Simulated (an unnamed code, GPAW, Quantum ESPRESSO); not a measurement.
# Angle-resolved view of monolayer ZrBr, part 5 of 7

Aim: the bands that angle-resolved photoemission would see on monolayer ZrBr, and the vacuum level.

unnamed code, Quantum ESPRESSO 7.5 and GPAW 26.7.0; DFT, LDA, plane-wave PAW, default files, scalar-relativistic (the session's first sound run).

So far. Step 2 (The crystal that the slab is cut from): At the Fermi level the DOS is 1.13 states/eV a cell, and on the broadened curves Zr 4d holds 91 % of the total there. Step 4 (Bands by layer): The largest force component on a free atom is 0.114 eV/Å. The relaxation held a dispersion term that this run leaves out, so the two needn't agree; the term doesn't enter the levels. At the Fermi level the DOS is 1.10 states/eV a cell, and on the broadened curves Zr 4d holds 93 % of the total there.

## (7) Projected DOS and spectra

Level of this step: DFT, LDA, plane waves, ultrasoft GBRV pseudopotentials, scalar-relativistic (Quantum ESPRESSO).

projwfc.x splits the states by atom and shell, which the spectra need, since each shell has its own cross section.

The input, projwfc.in:

```
&projwfc
  prefix = 'pes'
  outdir = './tmp'
  filpdos = 'pes'
  ngauss = 0
  degauss = 0.00882
  DeltaE = 0.05
  Emin = -27.51
  Emax = 14.49
/
```

Command:

```
OMP_NUM_THREADS=1 mpirun -n 4 projwfc.x -in projwfc.in > projwfc.out
```

The log of the run:

```text
[banner, memory and clock lines left out]
Program PROJWFC v.7.5 starts

          URL

     ./tmp/pes.save/

     IMPORTANT: XC functional enforced from input :
     Exchange-correlation= PZ
                           (   1   1   0   0   0   0   0)
     Any further DFT definition will be discarded
     Please, verify this is what you really want

     negative rho (up, down):  1.226E-01 0.000E+00

     Gaussian broadening (read from input): ngauss,degauss=   0    0.008820

     Calling projwave ....
     one sub-group per band group will be used

     linear algebra parallelized on   4 procs

  Problem Sizes
  natomwfc =           34
  nx       =           17
  nbnd     =           27
  nkstot   =           19
  npwx     =         1636
  nkb      =           72

     Atomic states used for projection
     (read from pseudopotential files):

     state #   1: atom   1 (Br ), wfc  1 (l=0 m= 1)
     state #   2: atom   1 (Br ), wfc  2 (l=1 m= 1)
     state #   3: atom   1 (Br ), wfc  2 (l=1 m= 2)
     state #   4: atom   1 (Br ), wfc  2 (l=1 m= 3)
     state #   5: atom   2 (Zr ), wfc  1 (l=0 m= 1)
     state #   6: atom   2 (Zr ), wfc  2 (l=1 m= 1)
     state #   7: atom   2 (Zr ), wfc  2 (l=1 m= 2)
     state #   8: atom   2 (Zr ), wfc  2 (l=1 m= 3)
     state #   9: atom   2 (Zr ), wfc  3 (l=2 m= 1)
     state #  10: atom   2 (Zr ), wfc  3 (l=2 m= 2)
     state #  11: atom   2 (Zr ), wfc  3 (l=2 m= 3)
     state #  12: atom   2 (Zr ), wfc  3 (l=2 m= 4)
     state #  13: atom   2 (Zr ), wfc  3 (l=2 m= 5)
     state #  14: atom   2 (Zr ), wfc  4 (l=0 m= 1)
     state #  15: atom   2 (Zr ), wfc  5 (l=1 m= 1)
     state #  16: atom   2 (Zr ), wfc  5 (l=1 m= 2)
     state #  17: atom   2 (Zr ), wfc  5 (l=1 m= 3)
     state #  18: atom   3 (Zr ), wfc  1 (l=0 m= 1)
     state #  19: atom   3 (Zr ), wfc  2 (l=1 m= 1)
     state #  20: atom   3 (Zr ), wfc  2 (l=1 m= 2)
     state #  21: atom   3 (Zr ), wfc  2 (l=1 m= 3)
     state #  22: atom   3 (Zr ), wfc  3 (l=2 m= 1)
     state #  23: atom   3 (Zr ), wfc  3 (l=2 m= 2)
     state #  24: atom   3 (Zr ), wfc  3 (l=2 m= 3)
     state #  25: atom   3 (Zr ), wfc  3 (l=2 m= 4)
     state #  26: atom   3 (Zr ), wfc  3 (l=2 m= 5)
     state #  27: atom   3 (Zr ), wfc  4 (l=0 m= 1)
     state #  28: atom   3 (Zr ), wfc  5 (l=1 m= 1)
     state #  29: atom   3 (Zr ), wfc  5 (l=1 m= 2)
     state #  30: atom   3 (Zr ), wfc  5 (l=1 m= 3)
     state #  31: atom   4 (Br ), wfc  1 (l=0 m= 1)
     state #  32: atom   4 (Br ), wfc  2 (l=1 m= 1)
     state #  33: atom   4 (Br ), wfc  2 (l=1 m= 2)
     state #  34: atom   4 (Br ), wfc  2 (l=1 m= 3)

 k =   0.0000000000  0.0000000000  0.0000000000
==== e(   1) =   -46.92468 eV ====
     psi = 0.460*[#   5]+0.460*[#  18]+0.019*[#  15]+0.019*[#  28]+0.018*[#  14]
          +0.018*[#  27]+0.001*[#   2]+0.001*[#  32]
    |psi|^2 = 1.000
==== e(   2) =   -46.81003 eV ====
     psi = 0.448*[#   5]+0.448*[#  18]+0.036*[#  15]+0.036*[#  28]+0.007*[#  14]
          +0.007*[#  27]+0.005*[#   9]+0.005*[#  22]+0.003*[#   2]+0.003*[#  32]

    |psi|^2 = 1.000
==== e(   3) =   -25.36396 eV ====
     psi = 0.482*[#   6]+0.482*[#  19]+0.011*[#  15]+0.011*[#  28]+0.003*[#   1]
          +0.003*[#  31]+0.003*[#   2]+0.003*[#  32]
    |psi|^2 = 1.000
==== e(   4) =   -24.83351 eV ====
     psi = 0.245*[#   7]+0.245*[#   8]+0.245*[#  20]+0.245*[#  21]+0.004*[#  16]
          +0.004*[#  17]+0.004*[#  29]+0.004*[#  30]
    |psi|^2 = 1.000
==== e(   5) =   -24.83351 eV ====
     psi = 0.245*[#   7]+0.245*[#   8]+0.245*[#  20]+0.245*[#  21]+0.004*[#  16]
          +0.004*[#  17]+0.004*[#  29]+0.004*[#  30]
    |psi|^2 = 1.000
==== e(   6) =   -24.81455 eV ====
     psi = 0.483*[#   6]+0.483*[#  19]+0.010*[#  14]+0.010*[#  27]+0.003*[#   1]
          +0.003*[#  31]+0.002*[#   2]+0.002*[#  32]
    |psi|^2 = 1.000
==== e(   7) =   -24.69120 eV ====
     psi = 0.243*[#   7]+0.243*[#   8]+0.243*[#  20]+0.243*[#  21]+0.007*[#  16]
          +0.007*[#  17]+0.007*[#  29]+0.007*[#  30]
    |psi|^2 = 1.000
==== e(   8) =   -24.69120 eV ====
     psi = 0.243*[#   7]+0.243*[#   8]+0.243*[#  20]+0.243*[#  21]+0.007*[#  16]
          +0.007*[#  17]+0.007*[#  29]+0.007*[#  30]
    |psi|^2 = 1.000
==== e(   9) =   -15.02280 eV ====
     psi = 0.356*[#   1]+0.356*[#  31]+0.087*[#  14]+0.087*[#  27]+0.048*[#  15]
          +0.048*[#  28]+0.005*[#   6]+0.005*[#  19]+0.002*[#   9]+0.002*[#  22]
          +0.001*[#   5]+0.001*[#  18]
    |psi|^2 = 1.000
==== e(  10) =   -14.98698 eV ====
     psi = 0.334*[#   1]+0.334*[#  31]+0.124*[#  15]+0.124*[#  28]+0.029*[#  14]
          +0.029*[#  27]+0.008*[#   6]+0.008*[#  19]+0.004*[#   5]+0.004*[#  18]
          +0.002*[#   9]+0.002*[#  22]
    |psi|^2 = 1.000
==== e(  11) =    -4.11749 eV ====
     psi = 0.303*[#   2]+0.303*[#  32]+0.100*[#  14]+0.100*[#  27]+0.047*[#  15]
          +0.047*[#  28]+0.020*[#   9]+0.020*[#  22]+0.019*[#   5]+0.019*[#  18]
          +0.009*[#   1]+0.009*[#  31]
    |psi|^2 = 0.996
==== e(  12) =    -3.72024 eV ====
     psi = 0.377*[#   2]+0.377*[#  32]+0.068*[#   9]+0.068*[#  22]+0.036*[#  14]
          +0.036*[#  27]+0.007*[#   1]+0.007*[#  31]+0.004*[#   5]+0.004*[#  18]
          +0.003*[#   6]+0.003*[#  19]+0.002*[#  15]+0.002*[#  28]
    |psi|^2 = 0.996
==== e(  13) =    -1.38046 eV ====
     psi = 0.199*[#   3]+0.199*[#   4]+0.199*[#  33]+0.199*[#  34]+0.029*[#  12]
          +0.029*[#  13]+0.029*[#  25]+0.029*[#  26]+0.020*[#  10]+0.020*[#  11]
          +0.020*[#  23]+0.020*[#  24]
    |psi|^2 = 0.996
==== e(  14) =    -1.38046 eV ====
     psi = 0.199*[#   3]+0.199*[#   4]+0.199*[#  33]+0.199*[#  34]+0.029*[#  12]
          +0.029*[#  13]+0.029*[#  25]+0.029*[#  26]+0.020*[#  10]+0.020*[#  11]
          +0.020*[#  23]+0.020*[#  24]
    |psi|^2 = 0.996
==== e(  15) =    -1.25571 eV ====
     psi = 0.212*[#   3]+0.212*[#   4]+0.212*[#  33]+0.212*[#  34]+0.027*[#  12]
          +0.027*[#  13]+0.027*[#  25]+0.027*[#  26]+0.008*[#  10]+0.008*[#  11]
          +0.008*[#  23]+0.008*[#  24]+0.001*[#  16]+0.001*[#  17]+0.001*[#  29]
          +0.001*[#  30]
    |psi|^2 = 0.995
==== e(  16) =    -1.25571 eV ====
     psi = 0.212*[#   3]+0.212*[#   4]+0.212*[#  33]+0.212*[#  34]+0.027*[#  12]
          +0.027*[#  13]+0.027*[#  25]+0.027*[#  26]+0.008*[#  10]+0.008*[#  11]
          +0.008*[#  23]+0.008*[#  24]+0.001*[#  16]+0.001*[#  17]+0.001*[#  29]
          +0.001*[#  30]
    |psi|^2 = 0.995
[...]
+0.069*[#  28]+0.014*[#   5]+0.014*[#  18]+0.010*[#   6]+0.010*[#  19]
          +0.010*[#   1]+0.010*[#  31]+0.003*[#   9]+0.003*[#  22]
[...]
+0.010*[#  27]+0.010*[#  15]+0.010*[#  28]+0.003*[#   5]+0.003*[#  18]
          +0.002*[#   1]+0.002*[#  31]
[...]
+0.098*[#  13]+0.098*[#  25]+0.098*[#  26]+0.048*[#   3]+0.048*[#   4]
[...]
+0.001*[#  30]
[...]
+0.001*[#  30]
[...]
+0.002*[#  29]+0.002*[#  30]
[...]
+0.002*[#  29]+0.002*[#  30]
[...]
+0.008*[#  30]
[...]
+0.008*[#  30]
[...]
k =   0.0000000000  0.0962250449  0.0000000000
[...]
+0.001*[#   2]+0.001*[#  32]
[...]
+0.001*[#  20]+0.001*[#  21]
[...]
+0.001*[#  17]+0.001*[#  29]+0.001*[#  30]
[...]
+0.004*[#  17]+0.004*[#  29]+0.004*[#  30]
[...]
+0.003*[#  29]+0.003*[#  30]+0.002*[#   1]+0.002*[#  31]
[...]
+0.003*[#  14]+0.003*[#  27]
[...]
+0.007*[#  17]+0.007*[#  29]+0.007*[#  30]
[...]
+0.002*[#  18]
[...]
+0.002*[#  22]
[...]
+0.005*[#  30]
[...]
+0.002*[#   9]+0.002*[#  22]
[...]
+0.002*[#   9]+0.002*[#  22]
[...]
+0.001*[#  30]
[...]
+0.002*[#  30]
[...]
+0.002*[#  30]+0.001*[#   1]+0.001*[#  31]
[...]
+0.002*[#  32]
[...]
+0.007*[#  33]+0.007*[#  34]
[...]
+0.001*[#  30]
[...]
+0.002*[#  30]
[...]
+0.002*[#  32]+0.001*[#   5]+0.001*[#  18]
[...]
+0.008*[#  27]+0.007*[#   5]+0.007*[#  18]
[...]
k =   0.0000000000  0.1924500897  0.0000000000
[...]
+0.003*[#  29]+0.003*[#  30]+0.002*[#   2]+0.002*[#  32]
[...]
+0.002*[#   2]+0.002*[#  32]+0.001*[#  14]+0.001*[#  27]
[...]
+0.002*[#   1]+0.002*[#   2]+0.002*[#  31]+0.002*[#  32]
[...]
+0.004*[#  17]+0.004*[#  29]+0.004*[#  30]
[...]
+0.001*[#  22]
[...]
+0.007*[#  17]+0.007*[#  29]+0.007*[#  30]
[...]
+0.001*[#   7]+0.001*[#   8]+0.001*[#  20]+0.001*[#  21]
[...]
+0.001*[#  30]
[...]
+0.004*[#  16]+0.004*[#  17]+0.004*[#  29]+0.004*[#  30]
[...]
+0.009*[#   2]+0.009*[#  32]+0.002*[#   5]+0.002*[#  18]
[...]
k =   0.0000000000  0.2886751346  0.0000000000
[...]
+0.001*[#   2]+0.001*[#  32]+0.001*[#   9]+0.001*[#  22]
[...]
+0.001*[#   7]+0.001*[#   8]+0.001*[#  20]+0.001*[#  21]
[...]
+0.012*[#   1]+0.012*[#  31]+0.009*[#  15]+0.009*[#  28]
[...]
k =   0.0000000000  0.3849001795  0.0000000000
[...]
+0.001*[#  12]+0.001*[#  13]+0.001*[#  25]+0.001*[#  26]
[...]
+0.001*[#  10]+0.001*[#  11]+0.001*[#  23]+0.001*[#  24]
[...]
+0.001*[#   6]+0.001*[#  15]+0.001*[#  19]+0.001*[#  28]
[...]
k =   0.0000000000  0.4811252243  0.0000000000
[...]
+0.001*[#  10]+0.001*[#  11]+0.001*[#  23]+0.001*[#  24]
[...]
k =   0.0000000000 -0.5773502692  0.0000000000
[...]
k =   0.0833333333  0.1443375673  0.0000000000
[...]
k =   0.0833333333  0.2405626122  0.0000000000
[...]
+0.004*[#  16]+0.004*[#  17]+0.004*[#  29]+0.004*[#  30]
[...]
k =   0.0833333333  0.3367876570  0.0000000000
[...]
+0.002*[#  30]+0.001*[#   6]+0.001*[#  19]
[...]
+0.002*[#  22]+0.002*[#  32]+0.002*[#  15]+0.002*[
[... cut ...]
 23]+0.011*[#  24]+0.011*[#   9]+0.011*[#  22]+0.009*[#  12]
[...]
+0.002*[#   8]+0.002*[#  20]+0.002*[#  21]
[...]
+0.003*[#  27]+0.003*[#  28]+0.002*[#   9]+0.002*[#  22]
[...]
+0.003*[#  18]+0.002*[#   6]+0.002*[#  19]
[...]
k =   0.0833333333  0.5292377468  0.0000000000
[...]
+0.001*[#  10]+0.001*[#  11]+0.001*[#  23]+0.001*[#  24]
[...]
+0.002*[#   2]+0.002*[#  32]+0.001*[#   1]+0.001*[#  31]
[...]
+0.001*[#  34]+0.001*[#   2]+0.001*[#  32]
[...]
+0.001*[#   3]+0.001*[#   4]+0.001*[#  33]+0.001*[#  34]
[...]
+0.002*[#  20]+0.002*[#  21]
[...]
+0.002*[#  20]+0.002*[#  21]
[...]
+0.001*[#  19]
[...]
+0.002*[#  18]
[...]
+0.001*[#  18]
[...]
+0.002*[#   8]+0.002*[#  20]+0.002*[#  21]
[...]
+0.001*[#   1]+0.001*[#  31]
[...]
+0.004*[#  30]
[...]
+0.001*[#  18]
[...]
+0.003*[#   6]+0.003*[#  19]
[...]
+0.003*[#  20]+0.003*[#  21]
[...]
+0.007*[#  34]+0.004*[#   1]+0.004*[#  31]
[...]
+0.001*[#   9]+0.001*[#  22]
[...]
+0.004*[#  28]
[...]
+0.007*[#   1]+0.007*[#  31]+0.001*[#  14]+0.001*[#  27]
[...]
+0.001*[#  15]+0.001*[#  28]
    |psi|^2 = 0.947
==== e(  25) =     5.87263 eV ====
     psi = 0.158*[#   9]+0.158*[#  22]+0.066*[#  10]+0.066*[#  11]+0.066*[#  23]
[...]
+0.006*[#  16]+0.006*[#  17]+0.006*[#  29]+0.006*[#  30]
    |psi|^2 = 0.954
==== e(  26) =     6.22044 eV ====
     psi = 0.128*[#  10]+0.128*[#  11]+0.128*[#  23]+0.128*[#  24]+0.062*[#   9]
[...]
+0.004*[#  28]
    |psi|^2 = 0.950
==== e(  27) =     6.45881 eV ====
     psi = 0.076*[#  12]+0.076*[#  13]+0.076*[#  25]+0.076*[#  26]+0.070*[#  16]
[...]
+0.018*[#  24]+0.013*[#   9]+0.013*[#  22]+0.008*[#   3]+0.008*[#   4]
          +0.008*[#  33]+0.008*[#  34]+0.007*[#  14]+0.007*[#  27]+0.004*[#  15]
          +0.004*[#  28]+0.003*[#   5]+0.003*[#  18]
    |psi|^2 = 0.819

 k =   0.1666666667  0.2886751346  0.0000000000
==== e(   1) =   -46.88532 eV ====
     psi = 0.431*[#   5]+0.431*[#  18]+0.028*[#  16]+0.028*[#  17]+0.028*[#  29]
          +0.028*[#  30]+0.007*[#  15]+0.007*[#  28]+0.002*[#  14]+0.002*[#  27]

    |psi|^2 = 1.000
==== e(   2) =   -46.80881 eV ====
     psi = 0.461*[#   5]+0.461*[#  18]+0.014*[#  15]+0.014*[#  28]+0.013*[#  14]
          +0.013*[#  27]+0.004*[#  16]+0.004*[#  17]+0.004*[#  29]+0.004*[#  30]
          +0.001*[#   2]+0.001*[#  32]
    |psi|^2 = 1.000
==== e(   3) =   -25.27788 eV ====
     psi = 0.425*[#   6]+0.425*[#  19]+0.031*[#   7]+0.031*[#   8]+0.031*[#  20]
          +0.031*[#  21]+0.002*[#  14]+0.002*[#  27]+0.002*[#  15]+0.002*[#  28]
          +0.001*[#   3]+0.001*[#   4]+0.001*[#  10]+0.001*[#  11]+0.001*[#  23]
          +0.001*[#  24]+0.001*[#  33]+0.001*[#  34]
    |psi|^2 = 1.000
==== e(   4) =   -25.12357 eV ====
     psi = 0.169*[#   7]+0.169*[#   8]+0.169*[#  20]+0.169*[#  21]+0.149*[#   6]
          +0.149*[#  19]+0.003*[#  14]+0.003*[#  27]+0.002*[#   2]+0.002*[#  32]
          +0.002*[#   1]+0.002*[#  15]+0.002*[#  28]+0.002*[#  31]+0.002*[#   9]
          +0.002*[#  22]
    |psi|^2 = 1.000
==== e(   5) =   -24.98260 eV ====
     psi = 0.233*[#   7]+0.233*[#   8]+0.233*[#  20]+0.233*[#  21]+0.021*[#   6]
          +0.021*[#  19]+0.003*[#  14]+0.003*[#  27]+0.002*[#   1]
```

This step gave:

- share of occupied states in no projected shell: 0.0026 of the occupied states in the window
- DOS at the Fermi level: 1.087 states/eV/cell

Simulated valence spectra by photon energy, shown to 13 eV, since a deeper line would dwarf them at some energies; the 100 % can be that line's tail at the edge; this run's widths, added to any smearing of the DOS itself: Gaussian 0.6 eV, Lorentzian 0.1 eV plus 0.03 an eV of depth. Table of intensity by binding energy, zero at the Fermi level; values in % of the maximum within 13 eV:

```
binding energy (eV)  21.2 eV  100 eV  250 eV  1486.7 eV  5414.7 eV
               -1.0    0.956   0.764    1.11      0.747      0.637
               -0.5     2.22    1.45    2.45       1.35      0.931
                0.0     9.84    5.40    10.5       4.77       2.40
                0.5     25.7    14.0    27.3       12.3       6.09
                1.0     76.4    42.3    81.3       37.1       19.0
                1.5     86.2    48.1    91.8       42.3       22.0
                2.0     75.8    45.0    80.7       40.0       23.8
                2.5     24.4    15.4    26.0       13.9       9.22
                3.0     6.19    4.94    6.49       4.79       4.11
                3.5     13.3    12.2    13.2       12.3       11.6
                4.0     42.7    39.8    41.7       40.4       38.4
                4.5     65.0    61.4    63.5       62.2       59.8
                5.0     74.5    72.7    73.8       73.1       71.9
                5.5     99.5    99.5    99.5       99.5       99.5
                6.0     72.0    72.4    72.0       72.5       72.7
                6.5     58.0    57.9    57.7       58.2       58.1
                7.0     35.1    34.8    34.8       35.1       34.9
                7.5     9.33    9.48    9.48       9.59       9.64
                8.0     3.04    3.34    3.31       3.38       3.53
                8.5     1.70    2.04    2.01       2.08       2.26
                9.0     1.13    1.53    1.48       1.56       1.77
                9.5    0.825    1.27    1.21       1.30       1.54
               10.0    0.633    1.14    1.05       1.16       1.44
               10.5    0.504    1.08   0.968       1.09       1.41
               11.0    0.412    1.07   0.930       1.06       1.44
               11.5        -    1.10   0.928       1.08       1.51
               12.0        -    1.18   0.958       1.13       1.65
               12.5        -    1.30    1.02       1.22       1.84
```

Maxima picked by a test of local sharpness, so broad peaks and shoulders can be missing; peaks within 0.45 eV of a curve's cut are left out. Valence peaks, by row:

```
photon energy (eV)  binding energy (eV)  height (% of the maximum within 13 eV)  main shell  its share (%)
              21.2                5.499                                     100       Br 4p          79.42
              21.2                1.249                                   88.91       Zr 4d          93.38
               100                27.45                                   232.9       Zr 4p          99.05
               100                   17                                   106.2       Br 4s          96.18
               100                5.499                                     100       Br 4p          83.17
               100                1.799                                   48.55       Zr 4d          76.16
               100                1.249                                   49.22       Zr 4d          82.14
               250                27.45                                   251.3       Zr 4p          99.06
               250                   17                                   62.59       Br 4s          90.28
               250                5.499                                     100       Br 4p          74.51
               250                1.249                                   94.69       Zr 4d          92.38
              1487                27.45                                   361.7       Zr 4p          99.47
              1487                   17                                   71.99       Br 4s          94.49
              1487                5.499                                     100       Br 4p          86.61
              1487                1.799                                   42.97       Zr 4d          73.64
              1487                1.249                                   43.22       Zr 4d          80.04
              5415                27.45                                   445.1       Zr 4p          99.49
              5415                   17                                   144.8       Br 4s          97.47
              5415                5.499                                     100       Br 4p          87.47
              5415                1.899                                   24.53       Zr 4d          41.87
```

Spectra as before, but with a recipe of its own (widths, and in some runs the light), which changes peak heights and what is resolved: Gaussian 0.6 eV, Lorentzian 0.1 eV plus 0.03 times the binding energy, unpolarised light, analyser at 54.7°, emission 30° from the normal, Fermi edge at 77 K; some photon energies differ too.

[end of part 5 of 7]

[Logs are printed without paths, hosts, clocks, repeated set-up lines and the standing remarks that a program may print on its own settings, such as how far it seeks lower states.]

[Hosts, paths, dates, database ids (printed as entryN), source tags and the programs' standing remarks are cut or masked in the printed files.]

[Maps of the electrostatic potential energy from the unnamed code leave out the sawtooth potential of an applied field or a dipole correction, so their vacuum need not be flat; work functions include it.]
